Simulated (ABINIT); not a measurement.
# GaAs (F-43m): G0W0 in ABINIT against the plane-wave cutoff, part 2 of 2

How does the gap of GaAs (F-43m) converge in the plane-wave cutoff?

ABINIT 10.8.3; PBE and many-body steps on it, plane waves. Known limits of the many-body steps: not at the basis limit; exchange with frozen shells missing; screening runs away on this mesh; no spin-orbit coupling; coarse k mesh.

So far. Step 5 (Empty states on the mesh, 4×4×4 mesh, 95 bands): On this mesh the gap is 0.514 eV. Step 6 (Screening, 4×4×4 mesh, 87 bands, screening to 163.3 eV): Local fields lower ε∞ by 10 %. The value itself is an artefact of the mesh, where one narrow direct gap carries too much weight.

## Step 8: Screening, 4×4×4 mesh, 87 bands, screening to 163.3 eV

This step: RPA screening on PBE, plane waves, norm-conserving pseudopotentials.

run.abi reads:

```
acell 3*1.0 Angstrom
rprim 
  0.000000000000 2.826850000000 2.826850000000
  2.826850000000 0.000000000000 2.826850000000
  2.826850000000 2.826850000000 -0.000000000000
ntypat 2
znucl 31 33
natom 2
typat 1 2
xred 
  0.000000000000 0.000000000000 0.000000000000
  0.250000000000 0.250000000000 0.250000000000
pp_dirpath "pseudos"
pseudos "Ga.upf, As.upf"
ecut 30
ngkpt 4 4 4
nshiftk 1
shiftk 0 0 0
kptopt 1
chksymbreak 0
istwfk *1
occopt 1
irdwfk 1
optdriver 3
nband 87
ecuteps 6
inclvkb 2
awtr 1
symchi 1
indata_prefix "in"
outdata_prefix "out"
tmpdata_prefix "tmp"
```

Command:

```console
$ OMP_NUM_THREADS=1 mpirun -n 8 abinit run.abi > log
```

Numbers of over 12 decimals in the logs are rounded to 6 here.

The log of the run:

```text
.Version 10.8.3 of ABINIT. v10.8.2 released Aug 2026.

 Symmetries : space group F-4 3 m (#216); Bravais cF (face-center cubic)
[... echo of the input left out ...]
== DATASET  1 ==================================================================
-   mpi_nproc: 8, omp_nthreads: 1 (-1 if OMP is not activated)

--- !DatasetInfo
iteration_state: {dtset: 1, }
dimensions: {natom: 2, nkpt: 8, mband: 87, nsppol: 1, nspinor: 1, nspden: 1, mpw: 2421, }
cutoff_energies: {ecut:  30.0, pawecutdg:  -1.0, }
electrons: {nelect:   2.80000000E+01, charge:   0.00000000E+00, occopt:   1.00000000E+00, tsmear:   1.00000000E-02, }

 SCREENING: Calculation of the susceptibility and dielectric matrices

 Based on a program developped by R.W. Godby, V. Olevano, G. Onida, and L. Reining.
 Incorporated in ABINIT by V. Olevano, G.-M. Rignanese, and M. Torrent.
.Using double precision arithmetic ; gwpc =  8

[... cell and pseudopotentials left out ...]
--------------------------------------------------------------------------------

 ==== K-mesh for the wavefunctions ====
 Number of points in the irreducible wedge :     8
[... list of points left out ...]
 Together with 24 symmetry operations and time-reversal symmetry
 yields    64 points in the full Brillouin Zone.

 ==== Q-mesh for the screening function ====
 Number of points in the irreducible wedge :     8
[... list of points left out ...]
 Together with 24 symmetry operations and time-reversal symmetry
 yields    64 points in the full Brillouin Zone.

 setmesh: FFT mesh size selected  =    27x   27x   27
          total number of points  =        19683

 vcoul_init : cutoff-mode = AUXILIARY_FUNCTION
 q-points for optical limit:   1
     1)      0.000010    0.000020    0.000030

- screening: taking advantage of time-reversal symmetry
- Maximum band index for partially occupied states nbvw = 14
- Remaining bands to be divided among processors   nbcw = 73
- Number of bands treated by each node ~9

 Number of electrons calculated from density =   28.0000; Expected =   28.0000
 average of density, n =  0.091838
 r_s =    1.3750
 omega_plasma =   29.2326 [eV]

 calculating chi0 at frequencies [eV] :
  1    0.000000E+00    0.000000E+00
  2    0.000000E+00    2.923258E+01

--------------------------------------------------------------------------------
  q-point number  1        q = ( 0.000000, 0.000000, 0.000000) [r.l.u.]
--------------------------------------------------------------------------------
[... chi0 elements left out ...]
 For q-point:  0.000010 0.000020 0.000030
  dielectric constant = 149.9892
  dielectric constant without local fields = 159.7648

  Average fulfillment of the sum rule on Im[epsilon] for q-point    1 :     49.62  [%]
[... wings left out ...]
  q-point number  2        q = ( 0.250000, 0.000000, 0.000000) [r.l.u.]
--------------------------------------------------------------------------------
[... chi0 elements left out ...]
  Average fulfillment of the sum rule on Im[epsilon] for q-point    2 :     62.35  [%]

 [... 6 further q-points ...]
```

The job ended after 17 s (8 MPI ranks of Intel Xeon Platinum 8259CL at 2.50GHz (Skylake/Cascade Lake), shared host; peak memory 1.1 GiB; 2.2 min of CPU time).

This step gave:

```yaml
eps_infinity_with_local_fields_on_this_mesh_along_the_program_s_q_direction: 150.0
the_same_without_local_fields: 159.8
plasma_frequency: 29.23 eV
plane_waves_in_the_screening_matrix: 181
```

## Step 9: 30 Ha

The self-energy is evaluated for the states that the input lists, and the levels follow from it, in one-shot runs by the linearised quasiparticle equation.

This step: G0W0 on PBE, plane waves, norm-conserving pseudopotentials.

Changes to run.abi since step 8:

```diff
@@ -23,8 +23,15 @@
 irdwfk 1
-optdriver 3
+optdriver 4
 nband 87
+gwcalctyp 0
+ecutsigx 30
+symsigma 1
+nkptgw 1
+kptgw 
+  0.0000000000 0.0000000000 0.0000000000
+bdgw 
+  12 18
 ecuteps 6
-inclvkb 2
-awtr 1
-symchi 1
+irdscr 1
+ppmodel 1
 indata_prefix "in"
```

The log of the run:

```text
.Version 10.8.3 of ABINIT. v10.8.2 released Aug 2026.

 Symmetries : space group F-4 3 m (#216); Bravais cF (face-center cubic)
[... echo of the input left out ...]
== DATASET  1 ==================================================================
-   mpi_nproc: 8, omp_nthreads: 1 (-1 if OMP is not activated)

--- !DatasetInfo
iteration_state: {dtset: 1, }
dimensions: {natom: 2, nkpt: 8, mband: 87, nsppol: 1, nspinor: 1, nspden: 1, mpw: 2421, }
cutoff_energies: {ecut:  30.0, pawecutdg:  -1.0, }
electrons: {nelect:   2.80000000E+01, charge:   0.00000000E+00, occopt:   1.00000000E+00, tsmear:   1.00000000E-02, }

 SIGMA: Calculation of the GW corrections

 Based on a program developped by R.W. Godby, V. Olevano, G. Onida, and L. Reining.
 Incorporated in ABINIT by V. Olevano, G.-M. Rignanese, and M. Torrent.
.Using double precision arithmetic ; gwpc =  8

[... cell and pseudopotentials left out ...]
--------------------------------------------------------------------------------

 ==== K-mesh for the wavefunctions ====
 Number of points in the irreducible wedge :     8
[... list of points left out ...]
 Together with 24 symmetry operations and time-reversal symmetry
 yields    64 points in the full Brillouin Zone.

 ==== Q-mesh for screening function ====
 Number of points in the irreducible wedge :     8
[... list of points left out ...]
 Together with 24 symmetry operations and time-reversal symmetry
 yields    64 points in the full Brillouin Zone.

 vcoul_init : cutoff-mode = AUXILIARY_FUNCTION
 q-points for optical limit:   1
     1)      0.000010    0.000020    0.000030
 setmesh: FFT mesh size selected  =    40x   40x   40
          total number of points  =        64000

 Number of electrons calculated from density =   28.0000; Expected =   28.0000
[...]
number of q-points in BZ                           64
 number of frequencies for dSigma/dE                 9
 frequency step for dSigma/dE [eV]                0.25
 number of omega for Sigma on real axis              0
 max omega for Sigma on real axis  [eV]           0.00
 zcut for avoiding poles [eV]                     0.10

 EPSILON^-1 parameters (SCR file):
 dimension of the eps^-1 matrix on file            181
 dimension of the eps^-1 matrix used               181
 number of plane-waves for wavefunctions          2421
 number of bands                                    87
 number of q-points in IBZ                           8
 number of frequencies                               2
 number of real frequencies                          1
 number of imag frequencies                          1

 matrix elements of self-energy operator (all in [eV])

 Perturbative Calculation

--- !SelfEnergy_ee
iteration_state: {dtset: 1, }
kpoint     : [   0.000,    0.000,    0.000, ]
spin       : 1
KS_gap     :    0.498
QP_gap     :    1.112
Delta_QP_KS:    0.614
data: !SigmaeeData |
     Band     E0 <VxcDFT>   SigX SigC(E0)      Z dSigC/dE  Sig(E)    E-E0       E
       12   4.025 -13.369 -15.779   1.506   0.796  -0.257 -14.088  -0.719   3.305
       13   4.025 -13.369 -15.779   1.506   0.796  -0.257 -14.088  -0.719   3.305
       14   4.025 -13.369 -15.779   1.506   0.796  -0.257 -14.088  -0.719   3.305
       15   4.523 -13.917 -10.325  -3.724   0.797  -0.255 -14.022  -0.106   4.417
       16   7.786 -10.832  -6.842  -4.073   0.798  -0.253 -10.899  -0.067   7.720
       17   7.786 -10.832  -6.842  -4.073   0.798  -0.253 -10.899  -0.067   7.720
       18   7.786 -10.832  -6.842  -4.073   0.798  -0.253 -10.899  -0.067   7.720

== END DATASET(S) ==============================================================
================================================================================

 -outvars: echo values of variables after computation  --------
           etotal      0.0000000000E+00
            nband          87
             nkpt           8
          spgroup         216
 [... the other variables as echoed above ...]

 Calculation completed.
```

Wall time 5.1 s (8 MPI ranks); peak memory 0.78 GiB.

This step gave:

- G0W0 gap on the points computed: 1.112 eV
- starting gap on the mesh: 0.4979 eV
- k of the valence top: 0, 0, 0
- k of the conduction bottom: 0, 0, 0
- Z at the valence top: 0.796
- Z at the conduction bottom: 0.797
- least direct G0W0 gap on the computed points: 1.112 eV

The gap on the mesh goes from 0.50 eV to 1.11 eV, a correction of +0.61 eV.

## Step 10: Screening, 4×4×4 mesh, 87 bands, screening to 163.3 eV

This step: RPA screening on PBE, plane waves, norm-conserving pseudopotentials.

Changes to run.abi since step 9:

```diff
@@ -14,3 +14,3 @@
 pseudos "Ga.upf, As.upf"
-ecut 30
+ecut 38
 ngkpt 4 4 4
@@ -23,15 +23,8 @@
 irdwfk 1
-optdriver 4
+optdriver 3
 nband 87
-gwcalctyp 0
-ecutsigx 30
-symsigma 1
-nkptgw 1
-kptgw 
-  0.0000000000 0.0000000000 0.0000000000
-bdgw 
-  12 18
 ecuteps 6
-irdscr 1
-ppmodel 1
+inclvkb 2
+awtr 1
+symchi 1
 indata_prefix "in"
```

The log of the run:

```text
.Version 10.8.3 of ABINIT. v10.8.2 released Aug 2026.

 Symmetries : space group F-4 3 m (#216); Bravais cF (face-center cubic)
[... echo of the input left out ...]
== DATASET  1 ==================================================================
-   mpi_nproc: 8, omp_nthreads: 1 (-1 if OMP is not activated)

--- !DatasetInfo
iteration_state: {dtset: 1, }
dimensions: {natom: 2, nkpt: 8, mband: 87, nsppol: 1, nspinor: 1, nspden: 1, mpw: 3479, }
cutoff_energies: {ecut:  38.0, pawecutdg:  -1.0, }
[...]
--------------------------------------------------------------------------------
[... chi0 elements left out ...]
 For q-point:  0.000010 0.000020 0.000030
  dielectric constant = 138.8800
  dielectric constant without local fields = 147.8299

  Average fulfillment of the sum rule on Im[epsilon] for q-point    1 :     49.39  [%]
[... wings left out ...]
  q-point number  2        q = ( 0.250000, 0.000000, 0.000000) [r.l.u.]
--------------------------------------------------------------------------------
[... chi0 elements left out ...]
  Average fulfillment of the sum rule on Im[epsilon] for q-point    2 :     61.96  [%]

 [... 6 further q-points ...]
```

Elapsed: 23 s, on 8 MPI ranks; peak memory 1.4 GiB.

Numbers from this step:

```
ε∞ with local fields, on this mesh, along the program's q direction : 138.9
the same without local fields                                       : 147.8
plasma frequency                                                    : 29.23 eV
plane waves in the screening matrix                                 : 181
```

## Step 11: 38 Ha

This step: G0W0 on PBE, plane waves, norm-conserving pseudopotentials.

Changes to run.abi since step 10:

```diff
@@ -23,8 +23,15 @@
 irdwfk 1
-optdriver 3
+optdriver 4
 nband 87
+gwcalctyp 0
+ecutsigx 38
+symsigma 1
+nkptgw 1
+kptgw 
+  0.0000000000 0.0000000000 0.0000000000
+bdgw 
+  12 18
 ecuteps 6
-inclvkb 2
-awtr 1
-symchi 1
+irdscr 1
+ppmodel 1
 indata_prefix "in"
```

The log of the run:

```text
.Version 10.8.3 of ABINIT. v10.8.2 released Aug 2026.

 Symmetries : space group F-4 3 m (#216); Bravais cF (face-center cubic)
[... echo of the input left out ...]
== DATASET  1 ==================================================================
-   mpi_nproc: 8, omp_nthreads: 1 (-1 if OMP is not activated)

--- !DatasetInfo
iteration_state: {dtset: 1, }
dimensions: {natom: 2, nkpt: 8, mband: 87, nsppol: 1, nspinor: 1, nspden: 1, mpw: 3479, }
cutoff_energies: {ecut:  38.0, pawecutdg:  -1.0, }
[...]
16   7.763 -10.841  -6.854  -4.071   0.798  -0.252 -10.908  -0.067   7.696
       17   7.763 -10.841  -6.854  -4.071   0.798  -0.252 -10.908  -0.067   7.696
       18   7.763 -10.841  -6.854  -4.071   0.798  -0.252 -10.908  -0.067   7.696

== END DATASET(S) ==============================================================
================================================================================

 -outvars: echo values of variables after computation  --------
           etotal      0.0000000000E+00
            nband          87
             nkpt           8
          spgroup         216
 [... the other variables as echoed above ...]

 Calculation completed.
```

Elapsed: 6.4 s, on 8 MPI ranks; peak memory 1.2 GiB.

This step gave:

```yaml
g0w0_gap_on_the_points_computed: 1.134 eV
starting_gap_on_the_mesh: 0.5137 eV
k_of_the_valence_top: 0, 0, 0
k_of_the_conduction_bottom: 0, 0, 0
least_direct_g0w0_gap_on_the_computed_points: 1.134 eV
```

Against the run before, the gap moves by +0.022 eV.

## Step 12: Screening, 4×4×4 mesh, 87 bands, screening to 163.3 eV

This step: RPA screening on PBE, plane waves, norm-conserving pseudopotentials.

Changes to run.abi since step 11:

```diff
@@ -14,3 +14,3 @@
 pseudos "Ga.upf, As.upf"
-ecut 38
+ecut 48
 ngkpt 4 4 4
@@ -23,15 +23,8 @@
 irdwfk 1
-optdriver 4
+optdriver 3
 nband 87
-gwcalctyp 0
-ecutsigx 38
-symsigma 1
-nkptgw 1
-kptgw 
-  0.0000000000 0.0000000000 0.0000000000
-bdgw 
-  12 18
 ecuteps 6
-irdscr 1
-ppmodel 1
+inclvkb 2
+awtr 1
+symchi 1
 indata_prefix "in"
```

The log of the run:

```text
.Version 10.8.3 of ABINIT. v10.8.2 released Aug 2026.

 Symmetries : space group F-4 3 m (#216); Bravais cF (face-center cubic)
[... echo of the input left out ...]
== DATASET  1 ==================================================================
-   mpi_nproc: 8, omp_nthreads: 1 (-1 if OMP is not activated)

--- !DatasetInfo
iteration_state: {dtset: 1, }
dimensions: {natom: 2, nkpt: 8, mband: 87, nsppol: 1, nspinor: 1, nspden: 1, mpw: 4909, }
cutoff_energies: {ecut:  48.0, pawecutdg:  -1.0, }
[...]
--------------------------------------------------------------------------------
[... chi0 elements left out ...]
 For q-point:  0.000010 0.000020 0.000030
  dielectric constant = 138.9255
  dielectric constant without local fields = 147.8778

  Average fulfillment of the sum rule on Im[epsilon] for q-point    1 :     49.40  [%]
[... wings left out ...]
  q-point number  2        q = ( 0.250000, 0.000000, 0.000000) [r.l.u.]
--------------------------------------------------------------------------------
[... chi0 elements left out ...]
  Average fulfillment of the sum rule on Im[epsilon] for q-point    2 :     61.95  [%]

 [... 6 further q-points ...]
```

Wall time 25 s (8 MPI ranks); peak memory 1.6 GiB.

This step gave:

| Quantity | Value |
| --- | --- |
| ε∞ with local fields, on this mesh, along the program's q direction | 138.9 |
| the same without local fields | 147.9 |
| plasma frequency | 29.23 eV |
| plane waves in the screening matrix | 181 |

## Step 13: 48 Ha

This step: G0W0 on PBE, plane waves, norm-conserving pseudopotentials.

Changes to run.abi since step 12:

```diff
@@ -23,8 +23,15 @@
 irdwfk 1
-optdriver 3
+optdriver 4
 nband 87
+gwcalctyp 0
+ecutsigx 48
+symsigma 1
+nkptgw 1
+kptgw 
+  0.0000000000 0.0000000000 0.0000000000
+bdgw 
+  12 18
 ecuteps 6
-inclvkb 2
-awtr 1
-symchi 1
+irdscr 1
+ppmodel 1
 indata_prefix "in"
```

The log of the run:

```text
.Version 10.8.3 of ABINIT. v10.8.2 released Aug 2026.

 Symmetries : space group F-4 3 m (#216); Bravais cF (face-center cubic)
[... echo of the input left out ...]
== DATASET  1 ==================================================================
-   mpi_nproc: 8, omp_nthreads: 1 (-1 if OMP is not activated)

--- !DatasetInfo
iteration_state: {dtset: 1, }
dimensions: {natom: 2, nkpt: 8, mband: 87, nsppol: 1, nspinor: 1, nspden: 1, mpw: 4909, }
cutoff_energies: {ecut:  48.0, pawecutdg:  -1.0, }
[...]
16   7.762 -10.841  -6.858  -4.071   0.798  -0.253 -10.911  -0.070   7.692
       17   7.762 -10.841  -6.858  -4.071   0.798  -0.253 -10.911  -0.070   7.692
       18   7.762 -10.841  -6.858  -4.071   0.798  -0.253 -10.911  -0.070   7.692

== END DATASET(S) ==============================================================
================================================================================

 -outvars: echo values of variables after computation  --------
           etotal      0.0000000000E+00
            nband          87
             nkpt           8
          spgroup         216
 [... the other variables as echoed above ...]

 Calculation completed.
```

Elapsed: 5.5 s, on 8 MPI ranks; peak memory 0.68 GiB.

Numbers from this step:

- G0W0 gap on the points computed: 1.136 eV
- starting gap on the mesh: 0.5138 eV
- k of the valence top: 0, 0, 0
- k of the conduction bottom: 0, 0, 0
- least direct G0W0 gap on the computed points: 1.136 eV

Against the run before, the gap moves by +0.002 eV.

## Step 14: Side by side

Times are wall times on 8 MPI ranks of Intel Xeon Platinum 8259CL at 2.50GHz (Skylake/Cascade Lake), shared host, good to a factor of about two. A run's time includes the screening step that it read.

```tsv
run	mesh	bands	screening cutoff (eV)	DFT gap (eV)	gap on the mesh (eV)	direct (eV)	ε∞ used	time
23 Ha	4×4×4	87	163.3	0.242	0.848	0.848	1079.88	16 s
30 Ha	4×4×4	87	163.3	0.498	1.112	1.112	149.99	22 s
38 Ha	4×4×4	87	163.3	0.514	1.134	1.134	138.88	29 s
48 Ha	4×4×4	87	163.3	0.514	1.136	1.136	138.93	30 s
```

## Step 15: Summary of results

```json
{
  "23 Ha": "0.848 eV",
  "30 Ha": "1.112 eV",
  "38 Ha": "1.134 eV",
  "48 Ha": "1.136 eV",
  "known limits": "not at the basis limit; exchange with frozen shells missing; screening runs away on this mesh; no spin-orbit coupling; coarse k mesh"
}
```

In words: The setting moved: plane-wave cutoff. From 23 Ha to 48 Ha the gap moves by +0.29 eV. It holds to 0.03 eV from 30 Ha on. Bands and screening cutoff are coupled, so a series along one setting does not show full convergence. Bands and cutoff are finite, so the gap is not at the basis limit. The miss can reach some tenths of an eV and take either sign; the mesh is an error of its own. In the G0W0 runs levels were corrected at 1 k point alone, so a gap called «on the mesh» is the least over those, and an edge elsewhere would be missed. The 4×4×4 mesh is coarse for this cell, which bears on the long-range parts of exchange and screening. The norm-conserving file of at least one element keeps a d shell over frozen s and p shells of the same row. Exchange with those shells is missing from the self-energy, an error of 0.3 to 0.9 eV in cases checked, whose sign depends on which edge lies on those atoms. For the PBE start: On this mesh the RPA ε∞ passes 90, more than nearly any semiconductor shows; a coarse mesh does this where one point with a narrow direct gap carries much weight. The screening is then too strong, and the G0W0 gap should not be taken as the material's. The many-body steps are scalar-relativistic: spin-orbit coupling is not in them.

[Paths, hosts, dates, memory and timing lines, banners, echoed tables and standing remarks are left out of the program output.]

[Logs are printed without paths, hosts, clocks, repeated set-up lines and the standing remarks that a program may print on its own settings, such as how far it seeks lower states.]

[Runs of the session that timed out or met a known fault of the program may be left out.]

[Hosts, paths, dates, database ids (printed as entryN), source tags and the programs' standing remarks are cut or masked in the printed files.]

[G0W0 gaps are taken among the corrected bands and points alone; a level outside them can change the order at an edge.]

[Where the unnamed code stands beside ABINIT at settings called matched, ABINIT's density can come from a denser mesh and the files from another edition; pairs whose starting gaps differed by over 0.03 eV were left out, so agreement reads better than it is.]
